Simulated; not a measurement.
**The (100) face of CsCl-type ScCd (slab Sc2Cd3): surface electronic structure**

Wanted: the bands by layer, the work function or ionisation potential, and valence spectra of the (100) face of CsCl-type ScCd (slab Sc2Cd3). Spin–orbit coupling is left out of the bands unless a step names it.

Method: DFT, PBEsol, plane-wave PAW, default files, scalar-relativistic.

### 1. Set-up

The cell holds 5 atoms: 3 Cd and 2 Sc. Its edges and angles: a = 3.526 Å, b = 3.526 Å, c = 21.053 Å, α = 90.0°, β = 90.0°, γ = 90.0°. It derives from ScCd. How the cell was made: not stoichiometric; both faces alike. Regions: L1, 1 atom (1 Cd); L2, 1 atom (1 Sc); L3, 1 atom (1 Cd); rest, 2 atoms (1 Sc and 1 Cd). Vacuum lies along c.

### 2. Relaxing the atoms

The cut or typed positions aren't at rest, and spectra shift with geometry, so the relaxation comes first. 1 atoms are held to stand for the bulk.

input.yaml

```yaml
crystal:
  lattice:
    - [3.52625559, 0.0, 0.0]
    - [0.0, 3.52625559, 0.0]
    - [0.0, 0.0, 21.05251118]
  atoms:
    - { symbol: Cd, position: [1.0, 1.0, 0.667498098] }
    - { symbol: Sc, position: [0.5, 0.5, 0.583749049] }
    - { symbol: Cd, position: [1.0, 1.0, 0.5] }
    - { symbol: Sc, position: [0.5, 0.5, 0.416250951] }
    - { symbol: Cd, position: [1.0, 1.0, 0.332501902] }
kpoints:
  mp_grid: { grid: [8, 8, 1] }
scf:
  occupations: { method: fermi_dirac, width: 0.05 }
  n_extra_bands: 8
hamiltonian:
  xc: pbesol
  pseudopotentials: { kind: paw }
output:
  forces: true
  write_potential: true
  volumetric_format: []
relax:
  f_tol: 0.03
  max_steps: 45
  constraints: [{ sites: [2] }]
```

On the command line:

```sh
$ dft run input.yaml --threads 4 --pin off --max-ram 8192MiB --backend cpu --events-out ev --progress --plain --runs-dir out
```

Numbers of over 12 decimals in the logs are rounded to 6 here.

What it wrote:

```text
scf.n_extra_bands = 8 over 41 filled bands (N_el = 82.0): the run solves 49 bands
Engine: dft, x86_64-unknown-linux-gnu
Pseudopotentials: kind: paw
Pseudopotential: Cd, paw, valence charge 20, recommended cutoff 420 eV (normal), Cd.paw
Pseudopotential: Sc, paw, valence charge 11, recommended cutoff 420 eV (normal), Sc.paw
Functional definition: PBEsol
  exchange = pbesol_x
  correlation = pbesol_c
Crystal: 5 atoms, lattice volume = 261.777 Å³
Basis set: ecut = 420 eV, 5099 PW (Γ), exchange–correlation on 48×48×288 points (8 copies of the dense FFT grid, shifted against one another)
Bands: 49, of which v1, the nominal top of the filled ones, is band 41 counted from 1 (40 counted from 0)
Symmetry: 16 space group operations
Space group: P4/mmm (ITA 123), of the structure as read, at distance tolerance 6.4e-5 Å
k-points: 15 of 64
Non-local potential: Cd, projectors of the file, l = 0: 3, l = 1: 2, l = 2: 2, l = 3: 1
Non-local potential: Sc, projectors of the file, l = 0: 3, l = 1: 2, l = 2: 3, l = 3: 1
PAW form: soft (Blöchl's): semilocal exchange-correlation on the pseudo side does not see the compensation charge
PAW frozen core: Cd, regenerated for the run's functional, and the local potential with it (the file was generated under x = pbe(κ = 0.804, μ = 0.219515), c = pbe(β = 0.066725))
PAW frozen core: Sc, regenerated for the run's functional, and the local potential with it (the file was generated under x = pbe(κ = 0.804, μ = 0.219515), c = pbe(β = 0.066725))
PAW one-centre angular grid: Cd, 590 points (default); XC on 64 Gauss nodes
PAW one-centre angular grid: Sc, 590 points (default); XC on 64 Gauss nodes
Initial density: superposition of atomic densities (neutral atoms: chi_scale 0, normalization atom), corrected by the library's trained network
Initial wavefunctions: pseudopotential atomic-orbital guess
Functional: x = pbesol(κ = 0.804, μ = 0.123457), c = pbesol(β = 0.046)
SCF iter   1: F=—  HF=-28774.713221 eV  |F-HF|=—  |Δ(HF+E_count)|=         —  Δρ=4.08e-3  dr2=5.36e-2  ethr=1.77e-3  ⟨swp⟩=8.1  Hψ=2802  notcnv=0  defer=1
preconditioner: auto → LDOS  [metal: Δε(μ)=0.044 eV  Ē_g=8.138 eV  σ=0.050 eV  W_gap=0.21  n_scr=50 (ndim 8)  ℏωp=14.9 eV  f_vac=0.515  D(μ)=6.43/eV (n_scr^D=42)  β→1.0]
SCF iter   2: F=—  HF=-28774.705057 eV  |F-HF|=—  |Δ(HF+E_count)|=   8.16e-3  Δρ=3.42e-3  dr2=2.40e-2  ethr=6.53e-5  ⟨swp⟩=3.1  Hψ=1826  notcnv=0  defer=8
SCF iter   3: F=—  HF=-28774.698330 eV  |F-HF|=—  |Δ(HF+E_count)|=   6.73e-3  Δρ=1.19e-3  dr2=4.31e-3  ethr=2.93e-5  ⟨swp⟩=2.1  Hψ=1417  notcnv=0  defer=8
SCF iter   4: F=—  HF=-28774.697479 eV  |F-HF|=—  |Δ(HF+E_count)|=   8.52e-4  Δρ=3.04e-4  dr2=6.42e-4  ethr=5.26e-6  ⟨swp⟩=2.0  Hψ=999  notcnv=0  defer=8
SCF iter   5: F=—  HF=-28774.697373 eV  |F-HF|=—  |Δ(HF+E_count)|=   1.05e-4  Δρ=7.92e-5  dr2=2.34e-5  ethr=7.83e-7  ⟨swp⟩=2.2  Hψ=960  notcnv=0  defer=8
SCF iter   6: F=-28774.697376 eV  HF=-28774.697378 eV  |F-HF|=1.19e-6  |Δ(HF+E_count)|=   4.23e-6  Δρ=2.75e-5  dr2=3.05e-6  ethr=2.74e-8  ⟨swp⟩=11.1  Hψ=6335  notcnv=0
SCF 1 converged in 6 iterations: F = -28774.697376 eV  dr2 = 3.05e-6
  greatest PAW one-centre occupation: 1.000 electrons in one spin orbital (limit 2), on the Cd atom at site 2 (counted from 0), in its partial waves of l = 0
relax step   1: F+E_penalty+E_count = -28774.69737631 eV  Δ(F+E_penalty+E_count) = +0.000e0 eV  max|allowed force component| = 1.690e-1 eV/Å  Δτ_max = 0.0000 Å  (6 SCF iters, dr2 threshold 2.25e-5 eV, accepted)
Initial density: handed on by an earlier stage of this run
Initial wavefunctions: those handed on with the density
iter 1 solved again at ethr=7.51e-6 eV; its pass at ethr=3.10e-3 eV (dr2=6.16e-3 eV) is discarded
SCF iter   1: F=—  HF=-28774.711816 eV  |F-HF|=—  |Δ(HF+E_count)|=         —  Δρ=1.29e-3  dr2=6.43e-3  ethr=7.51e-6  ⟨swp⟩=2.1  Hψ=2302  notcnv=0  defer=7
preconditioner: auto → LDOS  [metal: Δε(μ)=0.015 eV  Ē_g=8.110 eV  σ=0.050 eV  W_gap=0.08  n_scr=50 (ndim 8)  ℏωp=14.9 eV  f_vac=0.520  D(μ)=6.64/eV (n_scr^D=42)  β→1.0]
SCF iter   2: F=—  HF=-28774.711299 eV  |F-HF|=—  |Δ(HF+E_count)|=   5.16e-4  Δρ=1.21e-3  dr2=3.44e-3  ethr=7.51e-6  ⟨swp⟩=2.0  Hψ=1320  notcnv=0  defer=8
SCF iter   3: F=—  HF=-28774.710545 eV  |F-HF|=—  |Δ(HF+E_count)|=   7.54e-4  Δρ=4.45e-4  dr2=5.90e-4  ethr=4.20e-6  ⟨swp⟩=2.0  Hψ=1326  notcnv=0  defer=8
SCF iter   4: F=—  HF=-28774.710459 eV  |F-HF|=—  |Δ(HF+E_count)|=   8.62e-5  Δρ=1.26e-4  dr2=7.20e-5  ethr=7.20e-7  ⟨swp⟩=2.0  Hψ=1033  notcnv=0  defer=8
SCF iter   5: F=—  HF=-28774.710449 eV  |F-HF|=—  |Δ(HF+E_count)|=   1.00e-5  Δρ=4.20e-5  dr2=9.11e-6  ethr=8.79e-8  ⟨swp⟩=2.0  Hψ=1045  notcnv=0  defer=8
SCF iter   6: F=-28774.710449 eV  HF=-28774.710449 eV  |F-HF|=1.51e-7  |Δ(HF+E_count)|=   6.44e-8  Δρ=1.10e-5  dr2=5.45e-7  ethr=2.18e-9  ⟨swp⟩=10.7  Hψ=5354  notcnv=0
SCF 2 converged in 6 iterations: F = -28774.710449 eV  dr2 = 5.45e-7
  Residual-converged pass: ⟨swp⟩=1.0  Hψ=795  notcnv=0  max |occ|·‖R‖ = 7.1e-9 eV (tolerance 1.0e-8 eV)  dr2=5.45e-7  dr2_onsite=1.60e-8  max |Δocc| = 2.6e-10
relax step   2: F+E_penalty+E_count = -28774.71044898 eV  Δ(F+E_penalty+E_count) = -1.307e-2 eV  max|allowed force component| = 2.712e-2 eV/Å  Δτ_max = 0.0601 Å  (6 SCF iters, dr2 threshold 1.78e-6 eV, accepted)
iter 1 solved again at ethr=6.52e-10 eV; its pass at ethr=3.10e-3 eV (dr2=5.34e-7 eV) is discarded
SCF iter   1: F=—  HF=-28774.710553 eV  |F-HF|=—  |Δ(HF+E_count)|=         —  Δρ=1.09e-5  dr2=5.36e-7  ethr=6.52e-10  ⟨swp⟩=1.0  Hψ=1831  notcnv=0  defer=6
preconditioner: auto → LDOS  [metal: Δε(μ)=0.013 eV  Ē_g=8.148 eV  σ=0.050 eV  W_gap=0.06  n_scr=50 (ndim 8)  ℏωp=14.9 eV  f_vac=0.520  D(μ)=6.57/eV (n_scr^D=42)  β→1.0]
SCF iter   2: F=—  HF=-28774.710449 eV  |F-HF|=—  |Δ(HF+E_count)|=   1.03e-4  Δρ=5.07e-6  dr2=1.25e-7  ethr=6.52e-10  ⟨swp⟩=2.9  Hψ=1130  notcnv=0  defer=6
SCF iter   3: F=-28774.710449 eV  HF=-28774.710449 eV  |F-HF|=9.16e-8  |Δ(HF+E_count)|=   5.45e-8  Δρ=6.52e-6  dr2=9.85e-8  ethr=1.22e-10  ⟨swp⟩=9.0  Hψ=4748  notcnv=0
SCF 3 converged in 3 iterations: F = -28774.710449 eV  dr2 = 9.85e-8
relax step   3: F+E_penalty+E_count = -28774.71044927 eV  Δ(F+E_penalty+E_count) = -2.818e-7 eV  max|allowed force component| = 2.706e-2 eV/Å  Δτ_max = 0.0000 Å  (3 SCF iters, accepted)
NSCF: frozen V_eff on 15 k-points
the band table was solved once a step of the walk had ended and its energy, with any forces and stress, was formed, with the checks that follow a solve (3327 applications of the Hamiltonian). They found nothing against the state; the energy, forces and stress were not computed again (output.eigenvalues in the input reference)
WARN: The output density's exchange-correlation potential varies sharply where the density is thin. Do not read a vacuum level from v_tot or v_xc, or from such a field of the output density. On a cell that repeats whose density bears no net charge and no dipole along the vacuum's axis use v_es (v_loc + v_h of the components); under efield.dipole_correction with no amplitude use v_es + v_field, which holds any externa [...]
SCF converged after 3 iterations
Free energy (F): -28774.710449 eV
Harris-Foulkes:  -28774.710449 eV  (|F-HF|=9.16e-8)
Internal energy: -28774.656977 eV  (E = F + TS)
E sigma→0 (E₀):  -28774.683713 eV
Entropy (-TS):   -0.053472 eV (-10.694 meV/atom)
Fermi energy:    2.944349 eV
--- Per-component energies (eV) ---
  E_band       = -2337.033626
  E_kinetic    = 2033.711387
  E_local      = -67216.571869  (includes V_loc(G=0)·N_el)
  E_nonlocal   = 271.123048
  E_hartree    = 32668.160897
  E_xc         = -732.671144
  E_vxc        = -919.646451  (∫ρ·V_xc dr)
  E_paw        = -13899.787526  (= ΣΔE_a)
  E_vpaw       = -1841.995642  (= ΣTr[D̂ρ^β])
  E_aug_tail   = 0.000055  (compensation charges beyond the density's cutoff)
  E_ewald      = 18100.094244
  E_core_change = 1.283929  (= ΣΔE_core)
  E_smearing   = -0.053472  (= −TS)
  E_closure    = 0.000000  (closes the sum)
  Σ components = -28774.710449   (vs F -28774.710449, Δ=0.00e0)
--- Forces (eV/Å), atoms counted from 1 ---
  atom   1  Cd     0.00000000     0.00000000    -0.02705852
  atom   2  Sc     0.00000000     0.00000000     0.01247866
  atom   3  Cd     0.00000000     0.00000000     0.00000000
  atom   4  Sc    -0.00000000     0.00000000    -0.01247866
  atom   5  Cd     0.00000000     0.00000000     0.02705852
  max |Σ_I F_I| component: 3.79e-28 eV/Å
--- Band table (eV; the first three rows and the last of 15) ---
  k-point 0: bands = [... 37 lower, -1.1894, 1.1148, 2.6731, 3.1249, 3.1270, 4.2570, 4.2570, 4.9598, ... 4 higher]
  k-point 1: bands = [... 37 lower, -1.0707, 1.3130, 2.7722, 3.0838, 3.1917, 4.0089, 4.3483, 4.5969, ... 4 higher]
  k-point 2: bands = [... 37 lower, -0.7072, 1.8699, 2.5368, 3.0370, 3.1246, 3.5795, 4.0992, 4.4883, ... 4 higher]
  k-point 14: bands = [... 37 lower, 1.7378, 1.7378, 2.7803, 2.7803, 2.9572, 2.9572, 3.8484, 4.0559, ... 4 higher]
--- Relaxed structure (3 steps of the walk, 3 accepted, 0 SCFs on fresh bases) ---
  F+E_penalty+E_count = -28774.71044927 eV   max|allowed force component| = 2.706e-2 eV/Å
  atoms:
    - { symbol: Cd, position: [1.0, 1.0, 0.664642] }
    - { symbol: Sc, position: [0.5, 0.5, 0.584083] }
    - { symbol: Cd, position: [1.0, 1.0, 0.5] }
    - { symbol: Sc, position: [0.5, 0.5, 0.415917] }
    - { symbol: Cd, position: [1.0, 1.0, 0.335358] }
```

Elapsed: 5.6 s, on 4 threads of Intel Xeon at 2.60GHz (Ice Lake), shared host; peak memory 0.77 GiB; 20 s of CPU time.

Relaxation path:

| step | energy less that of the first step (eV) | largest force component (eV/Å) |
| --- | --- | --- |
| 1 | 0.0000 | 0.1690 |
| 2 | -0.0131 | 0.0271 |
| 3 | -0.0131 | 0.0271 |

The run keeps the 16 symmetry operations that it works with, so distortions that break them were not tested.

The atoms that moved most (Å):

| atom | dx | dy | dz | length |
| --- | --- | --- | --- | --- |
| Cd1 | 0.000 | 0.000 | -0.060 | 0.060 |
| Cd5 | 0.000 | 0.000 | 0.060 | 0.060 |
| Sc4 | 0.000 | 0.000 | -0.007 | 0.007 |
| Sc2 | 0.000 | 0.000 | 0.007 | 0.007 |

Final coordinates:

```xyz
5
Lattice="3.5263 0.0000 0.0000 0.0000 3.5263 0.0000 0.0000 0.0000 21.0525" Properties=species:S:1:pos:R:3
Cd    3.5263    3.5263   13.9924
Sc    1.7631    1.7631   12.2964
Cd    3.5263    3.5263   10.5263
Sc    1.7631    1.7631    8.7561
Cd    3.5263    3.5263    7.0601
```

This step gave:

- free energy: -28774.7104 eV
- energy at zero smearing: -28774.6837 eV
- smearing term TS: 0.05347 eV
- Fermi energy: 2.944 eV
- symmetry operations: 16
- work function, upper face: 4.125 eV
- work function, lower face: 4.125 eV

The relaxation ends 2.6 meV an atom lower, with a largest force component of 0.027 eV/Å on the free atoms.

### 3. Layer-resolved bands, DOS and potential

The main run: bands along the zone's path, each state's share in the top and middle regions, the DOS and the planar potential.

input.yaml

```yaml
crystal:
  lattice:
    - [3.52625559, 0.0, 0.0]
    - [0.0, 3.52625559, 0.0]
    - [0.0, 0.0, 21.05251118]
  atoms:
    - { symbol: Cd, position: [1.0, 1.0, 0.6646424439] }
    - { symbol: Sc, position: [0.5, 0.5, 0.5840826708] }
    - { symbol: Cd, position: [1.0, 1.0, 0.5] }
    - { symbol: Sc, position: [0.5, 0.5, 0.4159173292] }
    - { symbol: Cd, position: [1.0, 1.0, 0.3353575561] }
kpoints:
  mp_grid: { grid: [10, 10, 1] }
scf:
  occupations: { method: fermi_dirac, width: 0.05 }
  n_extra_bands: 9
hamiltonian:
  xc: pbesol
  pseudopotentials: { kind: paw }
output:
  forces: true
  write_potential: true
  volumetric_format: []
  efg: { contact_densities: true }
  dos:
    projected: true
    de: 0.05
    e_range: [-30, 12]
    method: { smearing: { sigma: 0.15, scheme: gaussian } }
  eigenstates:
    kpoints:
      - [0.5, 0.5, 0.0]
      - [0.475, 0.475, 0.0]
      - [0.45, 0.45, 0.0]
      - [0.425, 0.425, 0.0]
      - [0.4, 0.4, 0.0]
      - [0.375, 0.375, 0.0]
      # [... 40 more points ...]
      - [0.5, 0.42857143, 0.0]
      - [0.5, 0.46428571, 0.0]
    e_range: [-8.0, 4.0]
    unfold:
      supercell_matrix: [[1, 0, 0], [0, 1, 0], [0, 0, 1]]
      layers:
        axis: 3
        edges: [0.145357, 0.436938, 0.437038, 0.562962, 0.563062, 0.854643]
```

What it wrote:

```text
[...]
Cd: output.efg is read without spin–orbit coupling, which moves field gradients at and beside such atoms by some per cent and up to a factor of two; PAW files take it under magnetization.noncollinear and magnetization.spin_orbit
[...]
Crystal: 5 atoms, lattice volume = 261.777 Å³
Basis set: ecut = 420 eV, 5099 PW (Γ), exchange–correlation on 48×48×288 points (8 copies of the dense FFT grid, shifted against one another)
Bands: 50, of which v1, the nominal top of the filled ones, is band 41 counted from 1 (40 counted from 0)
Symmetry: 16 space group operations
[...]
k-points: 21 of 100
[...]
SCF iter   1: F=—  HF=-28774.720700 eV  |F-HF|=—  |Δ(HF+E_count)|=         —  Δρ=4.03e-3  dr2=4.89e-2  ethr=1.77e-3  ⟨swp⟩=7.9  Hψ=3982  notcnv=0  defer=2
[...]
SCF iter   9: F=-28774.706467 eV  HF=-28774.706467 eV  |F-HF|=1.59e-8  |Δ(HF+E_count)|=   7.87e-8  Δρ=1.80e-6  dr2=1.30e-8  ethr=1.22e-10  ⟨swp⟩=14.9  Hψ=7111  notcnv=0
SCF 1 converged in 9 iterations: F = -28774.706467 eV  dr2 = 1.30e-8
[...]
NSCF: frozen V_eff on 48 k-points
[...]
SCF converged after 9 iterations
Free energy (F): -28774.706467 eV
[...]
Internal energy: -28774.646512 eV  (E = F + TS)
E sigma→0 (E₀):  -28774.676490 eV
Entropy (-TS):   -0.059954 eV (-11.991 meV/atom)
Fermi energy:    2.934989 eV
[...]
--- Forces (eV/Å), atoms counted from 1 ---
  atom   1  Cd     0.00000000     0.00000000    -0.01023557
  atom   2  Sc    -0.00000000     0.00000000     0.10004830
  atom   3  Cd     0.00000000     0.00000000     0.00000000
  atom   4  Sc     0.00000000     0.00000000    -0.10004830
  atom   5  Cd     0.00000000     0.00000000     0.01023557
  max |Σ_I F_I| component: 3.47e-18 eV/Å
--- PAW observables at the nuclei: V_zz in 10²¹ V/m², potentials from the cell's mean, atoms counted from 1 ---
  atom   1  Cd V_zz =    +7.050396   η = 0.0000   by run symmetry: allowed
            electrostatic potential = -7698.249900 V   contact ρ = 1034446.239903 e/Å³
  atom   2  Sc V_zz =    -0.443926   η = 0.0000   by run symmetry: allowed
            electrostatic potential = -2361.328993 V   contact ρ = 48427.794841 e/Å³
  atom   3  Cd V_zz =    -3.907334   η = 0.0000   by run symmetry: allowed
            electrostatic potential = -7698.218566 V   contact ρ = 1034436.339737 e/Å³
  atom   4  Sc V_zz =    -0.443926   η = 0.0000   by run symmetry: allowed
            electrostatic potential = -2361.328993 V   contact ρ = 48427.794841 e/Å³
  atom   5  Cd V_zz =    +7.050396   η = 0.0000   by run symmetry: allowed
            electrostatic potential = -7698.249900 V   contact ρ = 1034446.239903 e/Å³
--- Band table (eV; the first three rows and the last of 21) ---
  k-point 0: bands = [... 37 lower, -1.1935, 1.1113, 2.6630, 3.1124, 3.1151, 4.2401, 4.2401, 4.9462, ... 5 higher]
  k-point 1: bands = [... 37 lower, -1.1179, 1.2385, 2.7276, 3.0930, 3.1606, 4.0710, 4.3000, 4.6908, ... 5 higher]
  k-point 2: bands = [... 37 lower, -0.8867, 1.6056, 2.8317, 2.9313, 3.2039, 3.7367, 4.2611, 4.4407, ... 5 higher]
  k-point 20: bands = [... 37 lower, 1.7163, 1.7163, 2.7792, 2.7792, 2.9565, 2.9565, 3.8280, 4.0530, ... 5 higher]
```

The job ended after 8.6 s (4 threads; peak memory 0.9 GiB; 31 s of CPU time).

The column dr2 measures how far the density is from self-consistency, as an energy; F and HF (Harris–Foulkes) agree once it is small.

This step gave:

* free energy: -28774.7065 eV
* energy at zero smearing: -28774.6765 eV
* smearing term TS: 0.05995 eV
* Fermi energy: 2.935 eV
* zero of energy: Fermi level
* share of occupied states in no projected shell: 0.0316 of the occupied states in the window
* DOS at the Fermi level: 7.160 states/eV/cell
* work function, upper face: 4.138 eV
* work function, lower face: 4.138 eV

A(k,E), total over k along the path and E. Zero: Fermi level.

Ten even steps from '_' (0.0 eV⁻¹) to '@' (5.5 eV⁻¹), each cell a mean:
```
....==##%%%%**++%%@@%%######****########%%%%++====--==++....
::--..::==##@@@@%%++++******++**++==========::..----....--::
++--::::::--====++==--::..::--------====++++**##++--------++
..____..--******==--::......::::--==----======------::____..
@@##****==::==**######******######**======----------==++##@@
++##**==**@@++..__..::------::..--::++------------==**%%##++
....==**==..::--________________..==::::______..::==--......
**++::__________::::__________::::......::..::--::____==****
__..--..__________..::--------..____..__..::..____..++--____
--::..::..____________________________::______..==++....::--
....::::::..__________________________..==--==++------::....
----........::______________________::--==**++==--..__::----
____::..::....::::______________::--..::::..____..::--..____
______........__..::--::::::----..__::..::------::__________
________::..::..________..________........__________________
__________::__::::______________::..__::____________________
____________::__..::..______..::..__::______________________
______________::____..------::____::________________________
________________::..__________..::__________________________
__________________::--......::::____________________________
______________________::::::________________________________
____________________________________________________________
```
Columns: k along the path (Å⁻¹) from 0 to 3.04; rows upwards: E (eV) from -7.7 to 2.03.

A(k,E), top over k along the path and E. Zero: Fermi level.

Ten even steps from '0' (0.00 eV⁻¹) to '9' (2.43 eV⁻¹), each cell a mean:
```
113677557876666677678854323411
121246887444444544444421221121
321112444321112223344566422223
100136664321111233333433221001
976641345666666765432222223479
565456310122222122422222336975
002320120000000013220000243100
221000002200000221112123200122
002100000122222100001210013100
321110000000000000010000331123
112211000000000000013334223211
221111200000000000123543310122
001121021000000012122000011000
000002101222222210211111100000
000010210000000001100000000000
000001022000000021010000000000
000000101310001310100000000000
000000010023332001000000000000
000000001000000010000000000000
000000000110001100000000000000
000000000001110000000000000000
000000000000000000000000000000
```
Columns: k along the path (Å⁻¹) from 0 to 3.04; rows upwards: E (eV) from -7.7 to 2.03.

A(k,E), middle over k along the path and E. Zero: Fermi level.

Values in eV⁻¹, 12 rows by 16 columns, each cell a mean:
```
0.24 0.50 0.90 0.96 0.91 0.87 0.99 0.90 0.84 0.67 0.56 0.48 0.37 0.43 0.41 0.24
0.71 0.42 0.37 0.51 0.71 0.59 0.36 0.46 0.54 0.48 0.52 0.58 0.69 0.62 0.46 0.71
0.44 0.30 0.44 1.00 0.76 0.61 0.55 0.59 0.70 0.57 0.77 0.68 0.50 0.42 0.55 0.45
0.69 1.16 1.13 0.40 0.20 0.06 0.08 0.07 0.19 0.67 0.17 0.23 0.27 0.27 0.24 0.60
0.96 0.51 0.06 0.03 0.13 0.24 0.23 0.24 0.20 0.22 0.24 0.10 0.09 0.37 1.18 1.04
0.24 0.18 0.28 0.04 0.02 0.02 0.03 0.03 0.02 0.03 0.46 0.34 0.74 0.74 0.19 0.24
0.40 0.44 0.12 0.29 0.15 0.03 0.02 0.02 0.07 0.29 0.34 0.65 0.32 0.38 0.53 0.40
0.02 0.17 0.40 0.08 0.19 0.32 0.33 0.32 0.27 0.09 0.31 0.67 0.64 0.34 0.04 0.02
0.01 0.01 0.26 0.32 0.08 0.03 0.03 0.03 0.07 0.18 0.39 0.03 0.03 0.02 0.01 0.01
0.00 0.01 0.01 0.34 0.29 0.09 0.10 0.09 0.15 0.47 0.03 0.01 0.01 0.01 0.01 0.00
0.00 0.00 0.01 0.02 0.32 0.53 0.34 0.47 0.48 0.05 0.01 0.01 0.00 0.00 0.00 0.00
0.00 0.00 0.00 0.01 0.01 0.06 0.25 0.13 0.02 0.01 0.00 0.00 0.00 0.00 0.00 0.00
```
Columns: k along the path (Å⁻¹) from 0 to 3.04; rows upwards: E (eV) from -7.7 to 2.03.

(Part 1 of 3 ends here.)

[Logs are printed without paths, hosts, clocks, repeated set-up lines and the standing remarks that a program may print on its own settings, such as how far it seeks lower states.]

[Hosts, paths, dates, database ids (printed as entryN), source tags and the programs' standing remarks are cut or masked in the printed files.]

[Maps of the electrostatic potential energy from the program leave out the sawtooth potential of an applied field or a dipole correction, so their vacuum need not be flat; work functions include it.]
